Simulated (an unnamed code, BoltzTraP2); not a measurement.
**Band extrema and thermoelectric coefficients of RaF2**

Aim: where do the bands of RaF2 have their extrema, how heavy are electrons and holes, and what Seebeck coefficient follows?

Method: DFT PBE, scalar-relativistic, plane waves, norm-conserving pseudopotentials, in the unnamed code.

The database entry behind the starting cell is an old determination (1936), so it need not match the best structure at ambient conditions.

## 1. The structure

Symmetry: Fm-3m, No. 225, cubic system. Conventional cell: a = 6.368 Å, b = 6.368 Å, c = 6.368 Å, α = 90.00°, β = 90.00°, γ = 90.00°. Nearest to Ra lie 8 F at 2.76 Å. Nearest to F lie 4 Ra at 2.76 Å. Farther neighbours and most contacts between anions are not listed.

## 2. A first look on a coarse mesh

A cheap first run: it tells metal from semiconductor and sets the mesh and the occupations of what follows.

Contents of input.yaml:

```yaml
crystal:
  lattice:
    - [0.0, 3.184, 3.184]
    - [3.184, 0.0, 3.184]
    - [3.184, 3.184, 0.0]
  atoms:
    - { symbol: Ra, position: [0.0, 0.0, 0.0] }
    - { symbol: F, position: [0.25, 0.25, 0.25] }
    - { symbol: F, position: [0.75, 0.75, 0.75] }
kpoints:
  mp_grid: { grid: [6, 6, 6] }
hamiltonian:
  xc: pbe
  pseudopotentials: { kind: nc }
scf:
  occupations: { method: gaussian, width: 0.05 }
output:
  forces: true
  stress: true
  eigenvalues: true
```

Started as:

```bash
$ dft run input.yaml --threads 4 --pin off --max-ram 9216MiB --backend cpu --events-out ev --progress --plain --runs-dir out
```

Numbers of over 12 decimals in the logs are rounded to 6 here.

The program printed:

```text
Engine: dft, aarch64-unknown-linux-gnu
Pseudopotentials: kind: nc
Pseudopotential: Ra, nc, valence charge 20, recommended cutoff 690 eV (normal), Ra.nc.paw
Pseudopotential: F, nc, valence charge 7, recommended cutoff 1320 eV (normal), F.nc.paw
Functional definition: PBE
  parameter kappa = 0.804
  parameter beta = 0.066725
  exchange = pbe_x(kappa = kappa, mu = beta*pi^2/3)
  correlation = pbe_c(beta = beta)
Crystal: 3 atoms, lattice volume = 64.558 Å³
Basis set: ecut = 1320 eV, 6975 PW (Γ), exchange–correlation on 108×108×108 points (8 copies of the dense FFT grid, shifted against one another)
Bands: 21, of which v1, the nominal top of the filled ones, is band 17 counted from 1 (16 counted from 0)
Symmetry: 48 space group operations
Space group: Fm-3m (ITA 225), of the structure as read, at distance tolerance 4.0e-5 Å
k-points: 16 of 216
Non-local potential: Ra, projectors of the file, l = 0: 2, l = 1: 2, l = 2: 2, l = 3: 2
Non-local potential: F, projectors of the file, l = 0: 2, l = 1: 2, l = 2: 1
Initial density: superposition of atomic densities (chi_scale 0.1, normalization cell, long waves kept (reshape's long-wave potential 0.00 eV rms))
Initial wavefunctions: pseudopotential atomic-orbital guess
Functional: x = pbe(κ = 0.804, μ = 0.219515), c = pbe(β = 0.066725)
SCF iter   1: F=—  HF=-5236.292887 eV  |F-HF|=—  |Δ(HF+E_count)|=         —  Δρ=2.34e-1  dr2=3.24e1  ethr=3.10e-3  ⟨swp⟩=21.8  Hψ=3882  notcnv=0
preconditioner: auto → none  [insulator: Δε(μ)=2.457 eV  Ē_g=12.821 eV  σ=0.050 eV  W_gap=1.00  n_scr=14 (ndim 8)  ℏωp=21.7 eV  f_vac=0.026  D(μ)=0.00/eV (n_scr^D=0)  ε∞_Penn≈3.9]
SCF iter   2: F=—  HF=-5232.161904 eV  |F-HF|=—  |Δ(HF+E_count)|=    4.13e0  Δρ=1.91e-1  dr2=1.45e1  ethr=3.10e-3  ⟨swp⟩=8.2  Hψ=1410  notcnv=0  defer=2
SCF iter   3: F=—  HF=-5227.801915 eV  |F-HF|=—  |Δ(HF+E_count)|=    4.36e0  Δρ=2.85e-2  dr2=5.11e-1  ethr=3.10e-3  ⟨swp⟩=5.9  Hψ=958  notcnv=0
SCF iter   4: F=—  HF=-5227.737914 eV  |F-HF|=—  |Δ(HF+E_count)|=   6.40e-2  Δρ=1.72e-2  dr2=1.23e-1  ethr=1.50e-3  ⟨swp⟩=3.1  Hψ=732  notcnv=0
SCF iter   5: F=—  HF=-5227.711344 eV  |F-HF|=—  |Δ(HF+E_count)|=   2.66e-2  Δρ=1.04e-3  dr2=1.09e-3  ethr=3.62e-4  ⟨swp⟩=3.5  Hψ=760  notcnv=0
SCF iter   6: F=—  HF=-5227.711738 eV  |F-HF|=—  |Δ(HF+E_count)|=   3.94e-4  Δρ=3.85e-4  dr2=5.61e-5  ethr=3.20e-6  ⟨swp⟩=3.2  Hψ=684  notcnv=0
SCF iter   7: F=—  HF=-5227.711726 eV  |F-HF|=—  |Δ(HF+E_count)|=   1.19e-5  Δρ=2.49e-4  dr2=3.46e-5  ethr=1.65e-7  ⟨swp⟩=4.1  Hψ=727  notcnv=0
SCF iter   8: F=—  HF=-5227.711719 eV  |F-HF|=—  |Δ(HF+E_count)|=   6.97e-6  Δρ=6.58e-5  dr2=2.73e-6  ethr=1.02e-7  ⟨swp⟩=2.0  Hψ=437  notcnv=0
SCF iter   9: F=—  HF=-5227.711719 eV  |F-HF|=—  |Δ(HF+E_count)|=   4.90e-7  Δρ=2.58e-5  dr2=3.07e-7  ethr=8.03e-9  ⟨swp⟩=2.9  Hψ=635  notcnv=0
SCF iter  10: F=-5227.711719 eV  HF=-5227.711719 eV  |F-HF|=3.45e-10  |Δ(HF+E_count)|=   4.22e-8  Δρ=6.49e-7  dr2=3.91e-10  ethr=2.94e-10  ⟨swp⟩=18.9  Hψ=3210  notcnv=0
SCF 1 converged in 10 iterations: F = -5227.711719 eV  dr2 = 3.91e-10
SCF converged after 10 iterations
Free energy (F): -5227.711719 eV
Harris-Foulkes:  -5227.711719 eV  (|F-HF|=3.45e-10)
Internal energy: -5227.711719 eV  (E = F + TS)
E sigma→0 (E₀):  -5227.711719 eV
Fermi energy:    8.153526 eV
--- Per-component energies (eV) ---
  E_band       = -584.339660
  E_kinetic    = 2340.791956
  E_local      = -4224.979799  (includes V_loc(G=0)·N_el)
  E_nonlocal   = -674.637960
  E_hartree    = 1384.590209
  E_xc         = -843.473056
  E_vxc        = -794.694114  (∫ρ·V_xc dr)
  E_ewald      = -3210.003068
  E_smearing   = -0.000000  (= −TS)
  E_closure    = -0.000000  (closes the sum)
  Σ components = -5227.711719   (vs F -5227.711719, Δ=0.00e0)
--- Forces (eV/Å), atoms counted from 1 ---
  atom   1  Ra    -0.00000000    -0.00000000     0.00000000
  atom   2  F     -0.00000000     0.00000000     0.00000000
  atom   3  F      0.00000000    -0.00000000     0.00000000
  max |Σ_I F_I| component: 5.55e-17 eV/Å
--- Stress (GPa, compression-positive) ---
        1.837861      -0.000000      -0.000000
       -0.000000       1.837861      -0.000000
       -0.000000       0.000000       1.837861
  P = ⅓ Tr σ = 1.8379 GPa (18.379 kbar)
--- Band table (eV; the first three rows and the last of 16) ---
  k-point 0: bands = [... 13 lower, 3.6903, 4.9694, 4.9694, 4.9694, 11.1949, 14.9389, 14.9389, 17.0486]
  k-point 1: bands = [... 13 lower, 3.9755, 4.7788, 4.9622, 4.9622, 11.8625, 14.8404, 14.8404, 16.6332]
  k-point 2: bands = [... 13 lower, 4.4268, 4.6020, 4.9782, 4.9782, 13.1707, 14.7426, 14.7426, 15.5061]
  k-point 15: bands = [... 13 lower, 4.7644, 4.7947, 4.8539, 4.9218, 12.5766, 14.9468, 15.6403, 16.2102]
```

Elapsed: 2 s, on 4 threads of Arm Neoverse V2, shared host; peak memory 0.55 GiB.

In the SCF lines HF is the Harris–Foulkes energy and dr2 the Hartree energy of the density residual, in eV; the loop may stop once dr2 is under the threshold and the program's other checks hold. Hψ counts applications of the Hamiltonian.

Numbers from this step:

* free energy: -5227.7117 eV
* pressure: 1.838 GPa
* energy per atom: -1742.5706 eV
* volume per atom: 21.52 Å³/atom
* VBM k: 0.1667, 0.3333, -0.5
* CBM k: 0, 0, 0
* gap on the ground-state mesh: 6.084 eV
* direct gap on the ground-state mesh: 6.226 eV

The cell starts compressed (1.8 GPa), and the mesh shows a gap of 6.08 eV.

## 3. Run at the given cell

The cell keeps its given size, so that the results do not carry the functional's error in volume. Symmetry or small forces leave the ions in place.

input.yaml, as its differences from that of step 2:

```diff
@@ -15,3 +15,3 @@
 scf:
-  occupations: { method: gaussian, width: 0.05 }
+  occupations: { method: gaussian, width: 0.02 }
 output:
@@ -20 +20,2 @@
   eigenvalues: true
+  populations: true
```

The program printed:

```text
[...]
Crystal: 3 atoms, lattice volume = 64.558 Å³
Basis set: ecut = 1320 eV, 6975 PW (Γ), exchange–correlation on 108×108×108 points (8 copies of the dense FFT grid, shifted against one another)
Bands: 21, of which v1, the nominal top of the filled ones, is band 17 counted from 1 (16 counted from 0)
Symmetry: 48 space group operations
[...]
k-points: 16 of 216
[...]
SCF iter   1: F=—  HF=-5236.292450 eV  |F-HF|=—  |Δ(HF+E_count)|=         —  Δρ=2.34e-1  dr2=3.24e1  ethr=3.10e-3  ⟨swp⟩=22.6  Hψ=3984  notcnv=0
[...]
SCF iter  10: F=-5227.711719 eV  HF=-5227.711719 eV  |F-HF|=1.65e-10  |Δ(HF+E_count)|=   7.12e-8  Δρ=4.70e-7  dr2=2.15e-10  ethr=2.94e-10  ⟨swp⟩=16.9  Hψ=3067  notcnv=0
SCF 1 converged in 10 iterations: F = -5227.711719 eV  dr2 = 2.15e-10
SCF converged after 10 iterations
Free energy (F): -5227.711719 eV
[...]
Internal energy: -5227.711719 eV  (E = F + TS)
E sigma→0 (E₀):  -5227.711719 eV
Fermi energy:    8.152976 eV
[...]
--- Stress (GPa, compression-positive) ---
        1.837849      -0.000000      -0.000000
       -0.000000       1.837849       0.000000
       -0.000000      -0.000000       1.837849
  P = ⅓ Tr σ = 1.8378 GPa (18.378 kbar)
--- Band table (eV; the first three rows and the last of 16) ---
  k-point 0: bands = [... 13 lower, 3.6903, 4.9694, 4.9694, 4.9694, 11.1949, 14.9389, 14.9389, 17.0486]
  k-point 1: bands = [... 13 lower, 3.9755, 4.7788, 4.9622, 4.9622, 11.8625, 14.8404, 14.8404, 16.6332]
  k-point 2: bands = [... 13 lower, 4.4267, 4.6019, 4.9782, 4.9782, 13.1707, 14.7426, 14.7426, 15.5061]
  k-point 15: bands = [... 13 lower, 4.7644, 4.7947, 4.8539, 4.9218, 12.5766, 14.9468, 15.6403, 16.2102]
--- Löwdin populations: 3 sites ---
  site symbol       q [e]
     0     Ra     19.0256
     1      F      7.4510
     2      F      7.4510
  spilling = 0.002129 (of n_electrons = 34.000000)
```

The job ended after 2.4 s (4 threads; peak memory 0.55 GiB).

At this level the gap is 6.08 eV on the k-mesh of the self-consistent run, which can miss the band edges.

## 4. Bands over the whole zone

A mesh of 12×12×12 points at fixed density shows where the extrema lie and feeds the interpolation.

input.yaml, the sections that differ from step 3:

```yaml
kpoints:
  mp_grid: { grid: [6, 6, 6] }
  band_path:
    path:
      - [[0.0, 0.0, 0.0], [0.5, 0.0, 0.5], [0.625, 0.25, 0.625]]
      - [[0.375, 0.375, 0.75], [0.0, 0.0, 0.0], [0.5, 0.5, 0.5], [0.5, 0.25, 0.75], [0.5, 0.0, 0.5]]
    npoints: 8
scf:
  occupations: { method: gaussian, width: 0.01 }
  n_extra_bands: 9
output:
  eigenvalues: true
  boltztrap: { nscf_kmesh: [12, 12, 12] }
checkpoint:
  read: start.run
  write: ck
  compress: false
  write_wavefunctions: false
  write_every: 100000
# crystal, hamiltonian: as in step 3
```

The program printed:

```text
Warning: checkpoint.read: basis.xc_grid differs: saved 2, current 1 (points along each axis for each point of the dense box; where the key is left out runs that use forces, runs that use the stress, dielectric runs by a finite field, finite-displacement phonons, runs of phonons.displacement_patterns under a GGA or a meta-GGA, phonons by method: dfpt, dielectric runs by the response, runs on support functions, runs on [...]
[...]
Crystal: 3 atoms, lattice volume = 64.558 Å³
Basis set: ecut = 1320 eV, 6975 PW (Γ)
Bands: 26, of which v1, the nominal top of the filled ones, is band 17 counted from 1 (16 counted from 0)
Symmetry: 48 space group operations
[...]
k-points: 16 of 216
[...]
iter 1 solved again at ethr=7.46e-7 eV; its pass at ethr=3.10e-3 eV (dr2=2.53e-4 eV) is discarded
SCF iter   1: F=—  HF=-5227.711787 eV  |F-HF|=—  |Δ(HF+E_count)|=         —  Δρ=2.31e-6  dr2=6.64e-10  ethr=7.46e-7  ⟨swp⟩=6.7  Hψ=5829  notcnv=0
eigensolver tolerance schedule: the retry pair's looser diagonalisation over-reported the residual by 381695.71 of it (diagonalisation noise at an unbounded share of the residual, at the tolerance the schedule requests for it); recorded, not acted on — ethr = c·dr2/N_el stays at c = 1.0e-1
[...]
SCF iter   2: F=—  HF=-5227.711719 eV  |F-HF|=—  |Δ(HF+E_count)|=   6.80e-5  Δρ=1.32e-6  dr2=7.30e-10  ethr=1.95e-12  ⟨swp⟩=12.9  Hψ=3081  notcnv=0
SCF iter   3: F=-5227.711719 eV  HF=-5227.711719 eV  |F-HF|=6.64e-11  |Δ(HF+E_count)|=  1.64e-10  Δρ=9.31e-7  dr2=2.21e-10  ethr=1.95e-12  ⟨swp⟩=1.1  Hψ=1014  notcnv=0
SCF 1 converged in 3 iterations: F = -5227.711719 eV  dr2 = 2.21e-10
NSCF: frozen V_eff on 50 k-points
[...]
SCF converged after 3 iterations
Free energy (F): -5227.711719 eV
[...]
Internal energy: -5227.711719 eV  (E = F + TS)
E sigma→0 (E₀):  -5227.711719 eV
Fermi energy:    8.152896 eV
[...]
--- Band table (eV; the first three rows and the last of 16) ---
  k-point 0: bands = [... 13 lower, 3.6903, 4.9693, 4.9693, 4.9693, 11.1949, 14.9389, 14.9389, 17.0486, ... 5 higher]
  k-point 1: bands = [... 13 lower, 3.9755, 4.7788, 4.9621, 4.9621, 11.8625, 14.8404, 14.8404, 16.6332, ... 5 higher]
  k-point 2: bands = [... 13 lower, 4.4267, 4.6019, 4.9782, 4.9782, 13.1707, 14.7426, 14.7426, 15.5061, ... 5 higher]
  k-point 15: bands = [... 13 lower, 4.7644, 4.7947, 4.8539, 4.9218, 12.5766, 14.9468, 15.6403, 16.2102, ... 5 higher]
```

Run time: 12 s. Hardware: 4 threads; peak memory 0.64 GiB; 45 s of CPU time.

Electronic bands along the path, in eV, zero at the Fermi level of the run; v1 is the highest filled band, c1 the lowest empty one:

```
    point     v4     v3     v2     v1    c1    c2    c3    c4
        Γ  -4.46  -3.18  -3.18  -3.18  3.04  6.79  6.79  8.90
  halfway  -3.95  -3.94  -3.08  -3.08  4.61  6.13  7.39  7.56
        X  -3.46  -3.33  -3.15  -3.15  4.24  6.35  8.63  9.60
  halfway  -3.39  -3.34  -3.21  -3.16  4.31  6.47  8.11  8.99
        U  -3.38  -3.37  -3.23  -3.20  4.51  6.71  7.41  8.22
jump to K  -3.38  -3.37  -3.23  -3.20  4.51  6.71  7.41  8.22
  halfway  -3.82  -3.73  -3.27  -3.04  4.80  6.45  6.53  7.90
        Γ  -4.46  -3.18  -3.18  -3.18  3.04  6.79  6.79  8.90
  halfway  -3.90  -3.52  -3.19  -3.19  4.36  6.62  6.62  7.99
        L  -3.80  -3.30  -3.15  -3.15  5.98  6.27  6.58  6.58
  halfway  -3.78  -3.33  -3.18  -3.11  4.98  6.60  6.91  7.60
        W  -3.38  -3.36  -3.31  -3.31  4.50  7.22  7.33  7.33
  halfway  -3.42  -3.35  -3.24  -3.20  4.36  6.60  7.78  8.48
        X  -3.46  -3.33  -3.15  -3.15  4.24  6.35  8.63  9.60
```

The electronic bands as a text plot (rows in eV, shown from -4.6 to 6.6 only):

```
    6.3 |  +++++   ++++++     +++++             ++  ++        +++
    5.9 |                                       ++++
    5.4 |                                      +    ++
    5.0 |                  ++++++            ++       ++
    4.5 |     +++++++ +++++                 +           ++++++++
    4.0 |    +       +           ++        +                    +
    3.6 |  ++                      ++    ++
    3.1 |++                          ++++
    2.6 |
    2.2 |
    1.7 |
    1.2 |
    0.8 |
    0.3 |
   -0.2 |
   -0.6 |
   -1.1 |
   -1.5 |
   -2.0 |
   -2.5 |
   -2.9 |  *************   **********          *********       **
   -3.4 |****     ***********************************************
   -3.9 |    ******        ********         ************
   -4.3 |*****  ************    ******************     **********
         Γ           X  U|K            Γ         L        W     X
```

On this path the gap is indirect, 6.06 eV, with the valence top between K and Γ and the conduction bottom at Γ. The least direct gap is 6.23 eV.

## 5. Locating the extrema

An extremum need not lie on a mesh point. Small steps around each candidate give slope and curvature, and a Newton step moves towards the true extremum.

input.yaml, the sections that differ from step 4:

```yaml
kpoints:
  mp_grid: { grid: [6, 6, 6] }
output:
  eigenvalues: true
  eigenstates:
    kpoints:
      - [0.0, 0.25, -0.25]
      - [0.0, 0.286084392, -0.213915608]
      - [0.036084392, 0.25, -0.213915608]
      - [0.036084392, 0.286084392, -0.25]
      - [0.025515518, 0.275515518, -0.198968964]
      - [-0.025515518, 0.275515518, -0.25]
      - [0.025515518, 0.301031036, -0.224484482]
      - [-0.025515518, 0.25, -0.224484482]
      - [0.051031036, 0.275515518, -0.224484482]
      - [0.0, 0.224484482, -0.224484482]
      - [0.0, 0.213915608, -0.286084392]
      - [-0.036084392, 0.25, -0.286084392]
      - [-0.036084392, 0.213915608, -0.25]
      - [-0.025515518, 0.224484482, -0.301031036]
      - [0.025515518, 0.224484482, -0.25]
      - [-0.025515518, 0.198968964, -0.275515518]
      - [0.025515518, 0.25, -0.275515518]
      - [-0.051031036, 0.224484482, -0.275515518]
      - [0.0, 0.275515518, -0.275515518]
# crystal, hamiltonian, scf, checkpoint: as in step 4
```

The program printed:

```text
[...]
Crystal: 3 atoms, lattice volume = 64.558 Å³
Basis set: ecut = 1320 eV, 6975 PW (Γ)
Bands: 26, of which v1, the nominal top of the filled ones, is band 17 counted from 1 (16 counted from 0)
Symmetry: 48 space group operations
[...]
k-points: 16 of 216
[...]
SCF iter   3: F=-5227.711719 eV  HF=-5227.711719 eV  |F-HF|=6.64e-11  |Δ(HF+E_count)|=  1.64e-10  Δρ=9.31e-7  dr2=2.21e-10  ethr=1.95e-12  ⟨swp⟩=1.1  Hψ=1014  notcnv=0
SCF 1 converged in 3 iterations: F = -5227.711719 eV  dr2 = 2.21e-10
[...]
SCF converged after 3 iterations
Free energy (F): -5227.711719 eV
[...]
Internal energy: -5227.711719 eV  (E = F + TS)
E sigma→0 (E₀):  -5227.711719 eV
Fermi energy:    8.152896 eV
[...]
--- Band table (eV; the first three rows and the last of 16) ---
  k-point 0: bands = [... 13 lower, 3.6903, 4.9693, 4.9693, 4.9693, 11.1949, 14.9389, 14.9389, 17.0486, ... 5 higher]
  k-point 1: bands = [... 13 lower, 3.9755, 4.7788, 4.9621, 4.9621, 11.8625, 14.8404, 14.8404, 16.6332, ... 5 higher]
  k-point 2: bands = [... 13 lower, 4.4267, 4.6019, 4.9782, 4.9782, 13.1707, 14.7426, 14.7426, 15.5061, ... 5 higher]
  k-point 15: bands = [... 13 lower, 4.7644, 4.7947, 4.8539, 4.9218, 12.5766, 14.9468, 15.6403, 16.2102, ... 5 higher]
```

It took 3.5 s on 4 threads; peak memory 0.52 GiB.

## 6. Locating the extrema

input.yaml, the sections that differ from step 5:

```yaml
output:
  eigenvalues: true
  eigenstates:
    kpoints:
      - [0.0, 0.243584221, -0.243584221]
      - [0.0, 0.255612351, -0.23155609]
      - [0.012028131, 0.243584221, -0.23155609]
      - [0.012028131, 0.255612351, -0.243584221]
      - [0.008505173, 0.252089393, -0.226573875]
      - [-0.008505173, 0.252089393, -0.243584221]
      - [0.008505173, 0.260594566, -0.235079048]
      - [-0.008505173, 0.243584221, -0.235079048]
      - [0.017010345, 0.252089393, -0.235079048]
      - [0.0, 0.235079048, -0.235079048]
      - [0.0, 0.23155609, -0.255612351]
      - [-0.012028131, 0.243584221, -0.255612351]
      - [-0.012028131, 0.23155609, -0.243584221]
      - [-0.008505173, 0.235079048, -0.260594566]
      - [0.008505173, 0.235079048, -0.243584221]
      - [-0.008505173, 0.226573875, -0.252089393]
      - [0.008505173, 0.243584221, -0.252089393]
      - [-0.017010345, 0.235079048, -0.252089393]
      - [0.0, 0.252089393, -0.252089393]
# crystal, kpoints, hamiltonian, scf, checkpoint: as in step 5
```

The program printed:

```text
[...]
Crystal: 3 atoms, lattice volume = 64.558 Å³
Basis set: ecut = 1320 eV, 6975 PW (Γ)
Bands: 26, of which v1, the nominal top of the filled ones, is band 17 counted from 1 (16 counted from 0)
Symmetry: 48 space group operations
[...]
k-points: 16 of 216
[...]
--- Band table (eV; the first three rows and the last of 16) ---
  k-point 0: bands = [... 13 lower, 3.6903, 4.9693, 4.9693, 4.9693, 11.1949, 14.9389, 14.9389, 17.0486, ... 5 higher]
  k-point 1: bands = [... 13 lower, 3.9755, 4.7788, 4.9621, 4.9621, 11.8625, 14.8404, 14.8404, 16.6332, ... 5 higher]
  k-point 2: bands = [... 13 lower, 4.4267, 4.6019, 4.9782, 4.9782, 13.1707, 14.7426, 14.7426, 15.5061, ... 5 higher]
  k-point 15: bands = [... 13 lower, 4.7644, 4.7947, 4.8539, 4.9218, 12.5766, 14.9468, 15.6403, 16.2102, ... 5 higher]
[key lines of the parts left out:]
SCF converged after 3 iterations
Free energy (F): -5227.711719 eV
Fermi energy:    8.152896 eV
```

Elapsed: 3.5 s, on 4 threads; peak memory 0.52 GiB.

(Part 1 of 3 ends here.)

[Launcher and loader lines and one remark on files are left out of these logs.]

[Logs are printed without paths, hosts, clocks, repeated set-up lines and the standing remarks that a program may print on its own settings, such as how far it seeks lower states.]

[Hosts, paths, dates, database ids (printed as entryN), source tags and the programs' standing remarks are cut or masked in the printed files.]
